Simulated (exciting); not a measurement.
Consider LaF3, space group Fm-3m.

```xyz
4
Lattice="0.0000 2.9316 2.9316 2.9316 0.0000 2.9316 2.9316 2.9316 0.0000" Properties=species:S:1:pos:R:3 pbc="T T T"
La    0.0000    0.0000    0.0000
F     4.3975    4.3975    4.3975
F     1.4658    1.4658    1.4658
F     2.9316    2.9316    2.9316
```

Absorber: atom 1, with 8 F at 2.54 Å and 6 F at 2.93 Å (cube and octahedron, as in bcc, site symmetry m-3m). Method: exciting, all-electron LAPW+lo, LDA, exchange and screened direct term (singlet BSE), 3×3×3 shifted k points, 32 conduction bands, |G+q| up to 3 bohr⁻¹ (2 in the exchange term), full RPA screening with nempty = 54, Lorentzian half width 1.71 eV.

Q: Predict the La L₃ near-edge structure at this level.

Bound core exciton? Yes on this mesh: the first bright state (over 5 % of the brightest) lies at -1.20 eV from the Kohn–Sham onset; weaker or dark states reach down to -15.09 eV. Maxima (height): -0.5 eV (1.00) and 15.8 eV (0.23).

Energy from the Kohn–Sham onset, core level to the lowest empty state found on the meshes used; Im ε in relative units:

| E (eV) | Im ε |
| --- | --- |
| -12.0 | 0.03 |
| -11.5 | 0.03 |
| -11.0 | 0.03 |
| -10.5 | 0.03 |
| -10.0 | 0.04 |
| -9.5 | 0.04 |
| -9.0 | 0.05 |
| -8.5 | 0.05 |
| -8.0 | 0.06 |
| -7.5 | 0.07 |
| -7.0 | 0.08 |
| -6.5 | 0.09 |
| -6.0 | 0.10 |
| -5.5 | 0.12 |
| -5.0 | 0.15 |
| -4.5 | 0.18 |
| -4.0 | 0.23 |
| -3.5 | 0.29 |
| -3.0 | 0.38 |
| -2.5 | 0.49 |
| -2.0 | 0.65 |
| -1.5 | 0.82 |
| -1.0 | 0.95 |
| -0.5 | 1.00 |
| 0.0 | 0.94 |
| 0.5 | 0.81 |
| 1.0 | 0.66 |
| 1.5 | 0.53 |
| 2.0 | 0.43 |
| 2.5 | 0.35 |
| 3.0 | 0.29 |
| 3.5 | 0.24 |
| 4.0 | 0.20 |
| 4.5 | 0.17 |
| 5.0 | 0.15 |
| 5.5 | 0.13 |
| 6.0 | 0.12 |
| 6.5 | 0.11 |
| 7.0 | 0.11 |
| 7.5 | 0.10 |
| 8.0 | 0.10 |
| 8.5 | 0.10 |
| 9.0 | 0.10 |
| 9.5 | 0.10 |
| 10.0 | 0.11 |
| 10.5 | 0.11 |
| 11.0 | 0.13 |
| 11.5 | 0.14 |
| 12.0 | 0.15 |
| 12.5 | 0.16 |
| 13.0 | 0.18 |
| 13.5 | 0.19 |
| 14.0 | 0.20 |
| 14.5 | 0.21 |
| 15.0 | 0.22 |
| 15.5 | 0.23 |
| 16.0 | 0.23 |
| 16.5 | 0.22 |
| 17.0 | 0.21 |
| 17.5 | 0.19 |
| 18.0 | 0.17 |
| 18.5 | 0.16 |
| 19.0 | 0.15 |
| 19.5 | 0.14 |
| 20.0 | 0.14 |
| 20.5 | 0.14 |
| 21.0 | 0.14 |
| 21.5 | 0.14 |
| 22.0 | 0.14 |
| 22.5 | 0.14 |
| 23.0 | 0.14 |
| 23.5 | 0.14 |
| 24.0 | 0.14 |
| 24.5 | 0.13 |
| 25.0 | 0.13 |

A mesh of 27 points doesn't converge binding energies, and fine structure above the first lines is partly noise of the mesh. The kernel cutoff is low for a compact core orbital, so the effect of exchange is a lower bound. The zero comes from the unshifted 4×4×4 ground-state mesh; it is exact only where the band minimum lies on that mesh. The conduction states carry no spin here, so the exchange coupling to the spinor core hole is only partly held. This core level is treated alone, with no coupling to its spin–orbit partner. The Kohn–Sham onset, 5391 eV, is no photon energy (tabulated edge of the element: 5483 eV): the scale needs a rigid shift. Bands and screening come from semilocal DFT, whose small gap overscreens. Vibrations and energy-dependent lifetimes are left out. The structure is a Materials Project entry, computed there, and may be a hypothetical form.

Wall times in the study that this comes from, which may hold more runs than are used here (exciting, LDA, LAPW, LaF3, 4 atoms), all on 2 MPI ranks of Arm Neoverse V1, shared host:

| run | k-mesh | empty bands | runs | wall time |
| --- | --- | --- | --- | --- |
| SCF | 4×4×4 | – | 2 | 27 to 28 s each |
| core-level BSE | 3×3×3 | 32 | 1 | 14 min |

Each time is that of one step. Some steps read the files of earlier runs, which need not all be listed here.

[Banner, clock and machine lines of the logs are left out without a mark of their own.]

[Logs are printed without paths, hosts, clocks, repeated set-up lines and the standing remarks that a program may print on its own settings, such as how far it seeks lower states.]

[Hosts, paths, dates, database ids (printed as entryN), source tags and the programs' standing remarks are cut or masked in the printed files.]
